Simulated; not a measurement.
# Preparing CaWO4 (I4_1/a) as a host crystal, part 2 of 3

Aim: the runs on the perfect crystal CaWO4 (I4_1/a) that a defect calculation needs first.

Plane-wave PAW DFT, PBEsol; single point of the host's primitive cell on a dense mesh (the session's first sound run).

So far: The starting structure; Primitive cell on a dense mesh; Self-consistent run.

### Step 4. Defect free supercell relaxed from its symmetric sites

This cell, the one that will hold the defects, is built from the relaxed host. Its coarser k-points can move the atoms a little, so it is relaxed from the symmetric sites, as the reference for the test of stability.

This step: plane-wave PAW DFT, PBEsol; relaxation of the defect-free supercell from its symmetric sites.

Contents of pristine.symmetric/input.yaml:

```yaml
crystal:
  lattice:
    - [10.446082568, 0.0, 0.0]
    - [0.0, 10.446082568, 0.0]
    - [0.0, 0.0, 11.2548005346]
  atoms:
    - { symbol: Ca, position: [0.0, 0.25, 0.75] }
    - { symbol: Ca, position: [0.25, 0.0, 0.25] }
    - { symbol: Ca, position: [0.0, 0.0, 0.5] }
    - { symbol: Ca, position: [0.25, 0.25, 0.0] }
    - { symbol: W, position: [0.0, 0.25, 0.25] }
    - { symbol: W, position: [0.25, 0.0, 0.75] }
    - { symbol: W, position: [0.0, 0.0, 0.0] }
    - { symbol: W, position: [0.25, 0.25, 0.5] }
    - { symbol: O, position: [0.1721385327, 0.3708435659, 0.4130274273] }
    - { symbol: O, position: [0.4221385327, 0.1208435659, 0.9130274273] }
    - { symbol: O, position: [0.0778614673, 0.3791564341, 0.9130274273] }
    - { symbol: O, position: [0.3278614673, 0.1291564341, 0.4130274273] }
    - { symbol: O, position: [0.0778614673, 0.1291564341, 0.3369725727] }
    - { symbol: O, position: [0.3278614673, 0.3791564341, 0.8369725727] }
    - { symbol: O, position: [0.1721385327, 0.1208435659, 0.8369725727] }
    - { symbol: O, position: [0.4221385327, 0.3708435659, 0.3369725727] }
    - { symbol: O, position: [0.1291564341, 0.4221385327, 0.6630274273] }
    - { symbol: O, position: [0.3791564341, 0.1721385327, 0.1630274273] }
    - { symbol: O, position: [0.1208435659, 0.3278614673, 0.1630274273] }
    - { symbol: O, position: [0.3708435659, 0.0778614673, 0.6630274273] }
    - { symbol: O, position: [0.1208435659, 0.0778614673, 0.0869725727] }
    - { symbol: O, position: [0.3708435659, 0.3278614673, 0.5869725727] }
    - { symbol: O, position: [0.1291564341, 0.1721385327, 0.5869725727] }
    - { symbol: O, position: [0.3791564341, 0.4221385327, 0.0869725727] }
    - { symbol: Ca, position: [0.0, 0.75, 0.75] }
    - { symbol: Ca, position: [0.25, 0.5, 0.25] }
    - { symbol: Ca, position: [0.0, 0.5, 0.5] }
    - { symbol: Ca, position: [0.25, 0.75, 0.0] }
    - { symbol: W, position: [0.0, 0.75, 0.25] }
    - { symbol: W, position: [0.25, 0.5, 0.75] }
[... 60 atom lines left out ...]
    - { symbol: O, position: [0.6208435659, 0.8278614673, 0.1630274273] }
    - { symbol: O, position: [0.8708435659, 0.5778614673, 0.6630274273] }
    - { symbol: O, position: [0.6208435659, 0.5778614673, 0.0869725727] }
    - { symbol: O, position: [0.8708435659, 0.8278614673, 0.5869725727] }
    - { symbol: O, position: [0.6291564341, 0.6721385327, 0.5869725727] }
    - { symbol: O, position: [0.8791564341, 0.9221385327, 0.0869725727] }
basis:
  ecutwfc: 420
  xc_grid: 2
hamiltonian:
  xc: pbesol
kpoints:
  mp_grid: { grid: [1, 1, 1] }
scf:
  occupations: { method: fermi_dirac, width: 0.01 }
  max_iter: 80
output:
  forces: true
relax:
  f_tol: 0.01
  max_steps: 60
  escape_saddle: false
checkpoint:
  write: "../pristine.symmetric.run"
  compress: false
  write_wavefunctions: false
  write_every: 100000
```

On the command line:

```console
> dft run input.yaml --threads 4 --pin off --max-ram 7536MiB --backend cpu --events-out ev --progress --plain --runs-dir out
```

Numbers of over 12 decimals in the logs are rounded to 6 here.

Log:

```text
[... repeated set-up lines and file paths are left out, and long positions are rounded to six places ...]
[...]
Crystal: 96 atoms, lattice volume = 1228.131 Å³
Basis set: ecut = 420 eV, 24001 PW (Γ), exchange–correlation on 144×144×160 points (8 copies of the dense FFT grid, shifted against one another)
Bands: 480, of which v1, the nominal top of the filled ones, is band 384 counted from 1 (383 counted from 0)
Symmetry: 64 space group operations
[...]
k-points: 1
[...]
SCF iter   1: F=—  HF=-228794.831365 eV  |F-HF|=—  |Δ(HF+E_count)|=         —  Δρ=1.62e-2  dr2=2.80e0  ethr=1.77e-3  ⟨swp⟩=6.0  Hψ=2028  notcnv=0  defer=30
[...]
SCF iter   7: F=-228794.193839 eV  HF=-228794.193839 eV  |F-HF|=2.07e-7  |Δ(HF+E_count)|=   5.88e-6  Δρ=3.28e-6  dr2=1.68e-7  ethr=3.26e-10  ⟨swp⟩=3.0  Hψ=1172  notcnv=0
SCF 1 converged in 7 iterations: F = -228794.193839 eV  dr2 = 1.68e-7
[...]
relax step   1: F+E_penalty+E_count = -228794.19383946 eV  Δ(F+E_penalty+E_count) = +0.000e0 eV  max|allowed force component| = 5.078e-3 eV/Å  Δτ_max = 0.0000 Å  (7 SCF iters, dr2 threshold 2.50e-6 eV, accepted)
[...]
iter 1 solved again at ethr=2.27e-11 eV; its pass at ethr=3.10e-3 eV (dr2=1.74e-7 eV) is discarded
[...]
SCF iter   3: F=-228794.193839 eV  HF=-228794.193839 eV  |F-HF|=3.23e-9  |Δ(HF+E_count)|=   1.14e-7  Δρ=1.28e-6  dr2=1.87e-8  ethr=1.09e-11  ⟨swp⟩=1.0  Hψ=1131  notcnv=0
SCF 2 converged in 3 iterations: F = -228794.193839 eV  dr2 = 1.87e-8
relax step   2: F+E_penalty+E_count = -228794.19383948 eV  Δ(F+E_penalty+E_count) = -2.584e-8 eV  max|allowed force component| = 5.082e-3 eV/Å  Δτ_max = 0.0000 Å  (3 SCF iters, accepted)
SCF converged after 3 iterations
Free energy (F): -228794.193839 eV
[...]
Internal energy: -228794.193839 eV  (E = F + TS)
E sigma→0 (E₀):  -228794.193839 eV
Fermi energy:    9.477653 eV
[...]
--- Forces (eV/Å), atoms counted from 1 ---
  atom   1  Ca    -0.00000000    -0.00000000    -0.00000000
  atom   2  Ca    -0.00000000     0.00000000    -0.00000000
  atom   3  Ca    -0.00000000     0.00000000     0.00000000
  atom   4  Ca    -0.00000000     0.00000000     0.00000000
  atom   5  W     -0.00000000     0.00000000    -0.00000000
  atom   6  W      0.00000000    -0.00000000    -0.00000000
  atom   7  W      0.00000000    -0.00000000     0.00000000
  atom   8  W      0.00000000    -0.00000000     0.00000000
  atom   9  O      0.00508192    -0.00097418    -0.00157755
  atom  10  O      0.00508192    -0.00097418    -0.00157755
  atom  11  O     -0.00508192     0.00097418    -0.00157755
  atom  12  O     -0.00508192     0.00097418    -0.00157755
  atom  13  O     -0.00508192     0.00097418     0.00157755
  atom  14  O     -0.00508192     0.00097418     0.00157755
  atom  15  O      0.00508192    -0.00097418     0.00157755
  atom  16  O      0.00508192    -0.00097418     0.00157755
  atom  17  O      0.00097418     0.00508192    -0.00157755
  atom  18  O      0.00097418     0.00508192    -0.00157755
  atom  19  O     -0.00097418    -0.00508192    -0.00157755
  atom  20  O     -0.00097418    -0.00508192    -0.00157755
  atom  21  O     -0.00097418    -0.00508192     0.00157755
  atom  22  O     -0.00097418    -0.00508192     0.00157755
  atom  23  O      0.00097418     0.00508192     0.00157755
  atom  24  O      0.00097418     0.00508192     0.00157755
  atom  25  Ca    -0.00000000     0.00000000    -0.00000000
  atom  26  Ca    -0.00000000     0.00000000    -0.00000000
  atom  27  Ca    -0.00000000     0.00000000    -0.00000000
  atom  28  Ca    -0.00000000     0.00000000     0.00000000
  atom  29  W      0.00000000    -0.00000000     0.00000000
  atom  30  W      0.00000000    -0.00000000    -0.00000000
  atom  31  W      0.00000000    -0.00000000     0.00000000
  atom  32  W      0.00000000    -0.00000000    -0.00000000
  atom  33  O      0.00508192    -0.00097418    -0.00157755
  atom  34  O      0.00508192    -0.00097418    -0.00157755
  atom  35  O     -0.00508192     0.00097418    -0.00157755
  atom  36  O     -0.00508192     0.00097418    -0.00157755
  atom  37  O     -0.00508192     0.00097418     0.00157755
  atom  38  O     -0.00508192     0.00097418     0.00157755
  atom  39  O      0.00508192    -0.00097418     0.00157755
  atom  40  O      0.00508192    -0.00097418     0.00157755
[...]
atom  85  O     -0.00508192     0.00097418     0.00157755
  atom  86  O     -0.00508192     0.00097418     0.00157755
  atom  87  O      0.00508192    -0.00097418     0.00157755
  atom  88  O      0.00508192    -0.00097418     0.00157755
  atom  89  O      0.00097418     0.00508192    -0.00157755
  atom  90  O      0.00097418     0.00508192    -0.00157755
  atom  91  O     -0.00097418    -0.00508192    -0.00157755
  atom  92  O     -0.00097418    -0.00508192    -0.00157755
  atom  93  O     -0.00097418    -0.00508192     0.00157755
  atom  94  O     -0.00097418    -0.00508192     0.00157755
  atom  95  O      0.00097418     0.00508192     0.00157755
  atom  96  O      0.00097418     0.00508192     0.00157755
  max |Σ_I F_I| component: 8.67e-18 eV/Å
--- Relaxed structure (2 steps of the walk, 2 accepted, 0 SCFs on fresh bases) ---
  F+E_penalty+E_count = -228794.19383948 eV   max|allowed force component| = 5.082e-3 eV/Å
  atoms:
    - { symbol: Ca, position: [0.0, 0.25, 0.75] }
    - { symbol: Ca, position: [0.25, 0.0, 0.25] }
    - { symbol: Ca, position: [0.0, 0.0, 0.5] }
    - { symbol: Ca, position: [0.25, 0.25, 0.0] }
    - { symbol: W, position: [0.0, 0.25, 0.25] }
    - { symbol: W, position: [0.25, 0.0, 0.75] }
    - { symbol: W, position: [0.0, 0.0, 0.0] }
    - { symbol: W, position: [0.25, 0.25, 0.5] }
    - { symbol: O, position: [0.172139, 0.3708435659, 0.4130274273] }
    - { symbol: O, position: [0.422139, 0.1208435659, 0.9130274273] }
    - { symbol: O, position: [0.0778614673, 0.379156, 0.9130274273] }
    - { symbol: O, position: [0.327861, 0.129156, 0.4130274273] }
    - { symbol: O, position: [0.0778614673, 0.129156, 0.3369725727] }
    - { symbol: O, position: [0.327861, 0.379156, 0.8369725727] }
    - { symbol: O, position: [0.172139, 0.1208435659, 0.8369725727] }
    - { symbol: O, position: [0.422139, 0.3708435659, 0.3369725727] }
    - { symbol: O, position: [0.129156, 0.422139, 0.6630274273] }
    - { symbol: O, position: [0.379156, 0.172139, 0.1630274273] }
    - { symbol: O, position: [0.1208435659, 0.327861, 0.1630274273] }
    - { symbol: O, position: [0.3708435659, 0.0778614673, 0.6630274273] }
    - { symbol: O, position: [0.1208435659, 0.0778614673, 0.0869725727] }
    - { symbol: O, position: [0.3708435659, 0.327861, 0.5869725727] }
    - { symbol: O, position: [0.129156, 0.172139, 0.5869725727] }
    - { symbol: O, position: [0.379156, 0.422139, 0.0869725727] }
    - { symbol: Ca, position: [0.0, 0.75, 0.75] }
    - { symbol: Ca, position: [0.25, 0.5, 0.25] }
    - { symbol: Ca, position: [0.0, 0.5, 0.5] }
    - { symbol: Ca, position: [0.25, 0.75, 0.0] }
    - { symbol: W, position: [0.0, 0.75, 0.25] }
    - { symbol: W, position: [0.25, 0.5, 0.75] }
    - { symbol: W, position: [0.0, 0.5, 0.0] }
    - { symbol: W, position: [0.25, 0.75, 0.5] }
    - { symbol: O, position: [0.172139, 0.870844, 0.4130274273] }
    - { symbol: O, position: [0.422139, 0.620844, 0.9130274273] }
    - { symbol: O, position: [0.0778614673, 0.879156, 0.9130274273] }
    - { symbol: O, position: [0.327861, 0.6291564341, 0.4130274273] }
    - { symbol: O, position: [0.0778614673, 0.6291564341, 0.3369725727] }
    - { symbol: O, position: [0.327861, 0.879156, 0.8369725727] }
    - { symbol: O, position: [0.172139, 0.620844, 0.8369725727] }
    - { symbol: O, position: [0.422139, 0.870844, 0.3369725727] }
    - { symbol: O, position: [0.129156, 0.922139, 0.6630274273] }
    - { symbol: O, position: [0.379156, 0.6721385327, 0.1630274273] }
    - { symbol: O, position: [0.1208435659, 0.8278614673, 0.1630274273] }
    - { symbol: O, position: [0.3708435659, 0.5778614673, 0.6630274273] }
    - { symbol: O, position: [0.1208435659, 0.5778614673, 0.0869725727] }
    - { symbol: O, position: [0.3708435659, 0.8278614673, 0.5869725727] }
    - { symbol: O, position: [0.129156, 0.6721385327, 0.5869725727] }
    - { symbol: O, position: [0.379156, 0.922139, 0.0869725727] }
    - { symbol: Ca, position: [0.5, 0.25, 0.75] }
    - { symbol: Ca, position: [0.75, 0.0, 0.25] }
    - { symbol: Ca, position: [0.5, 0.0, 0.5] }
    - { symbol: Ca, position: [0.75, 0.25, 0.0] }
    - { symbol: W, position: [0.5, 0.25, 0.25] }
    - { symbol: W, position: [0.75, 0.0, 0.75] }
    - { symbol: W, position: [0.5, 0.0, 0.0] }
    - { symbol: W, position: [0.75, 0.25, 0.5] }
    - { symbol: O, position: [0.6721385327, 0.3708435659, 0.4130274273] }
    - { symbol: O, position: [0.922139, 0.1208435659, 0.9130274273] }
    - { symbol: O, position: [0.5778614673, 0.379156, 0.9130274273] }
    - { symbol: O, position: [0.8278614673, 0.129156, 0.4130274273] }
    - { symbol: O, position: [0.5778614673, 0.129156, 0.3369725727] }
    - { symbol: O, position: [0.8278614673, 0.379156, 0.8369725727] }
    - { symbol: O, position: [0.6721385327, 0.1208435659, 0.8369725727] }
    - { symbol: O, position: [0.922139, 0.3708435659, 0.3369725727] }
[...]
- { symbol: Ca, position: [0.5, 0.75, 0.75] }
    - { symbol: Ca, position: [0.75, 0.5, 0.25] }
    - { symbol: Ca, position: [0.5, 0.5, 0.5] }
    - { symbol: Ca, position: [0.75, 0.75, 0.0] }
    - { symbol: W, position: [0.5, 0.75, 0.25] }
    - { symbol: W, position: [0.75, 0.5, 0.75] }
    - { symbol: W, position: [0.5, 0.5, 0.0] }
    - { symbol: W, position: [0.75, 0.75, 0.5] }
[...]
- { symbol: O, position: [0.5778614673, 0.6291564341, 0.3369725727] }
    - { symbol: O, position: [0.8278614673, 0.879156, 0.8369725727] }
    - { symbol: O, position: [0.6721385327, 0.620844, 0.8369725727] }
    - { symbol: O, position: [0.922139, 0.870844, 0.3369725727] }
    - { symbol: O, position: [0.6291564341, 0.922139, 0.6630274273] }
    - { symbol: O, position: [0.879156, 0.6721385327, 0.1630274273] }
    - { symbol: O, position: [0.620844, 0.8278614673, 0.1630274273] }
    - { symbol: O, position: [0.870844, 0.5778614673, 0.6630274273] }
    - { symbol: O, position: [0.620844, 0.5778614673, 0.0869725727] }
    - { symbol: O, position: [0.870844, 0.8278614673, 0.5869725727] }
    - { symbol: O, position: [0.6291564341, 0.6721385327, 0.5869725727] }
    - { symbol: O, position: [0.879156, 0.922139, 0.0869725727] }
```

It took 18 s on 4 threads of Arm Neoverse V2, shared host; peak memory 1.8 GiB; 69 s of CPU time.

No atom moved by 0.005 Å in the relaxation.

(Part 2 of 3 ends here.)

[Logs are printed without paths, hosts, clocks, repeated set-up lines and the standing remarks that a program may print on its own settings, such as how far it seeks lower states.]

[Hosts, paths, dates, database ids (printed as entryN), source tags and the programs' standing remarks are cut or masked in the printed files.]

[Runs of the host that timed out are not shown.]

[For some hosts the program warned that the k-mesh of the response run may be too coarse for force constants and the static dielectric constant; such warnings are not always shown.]
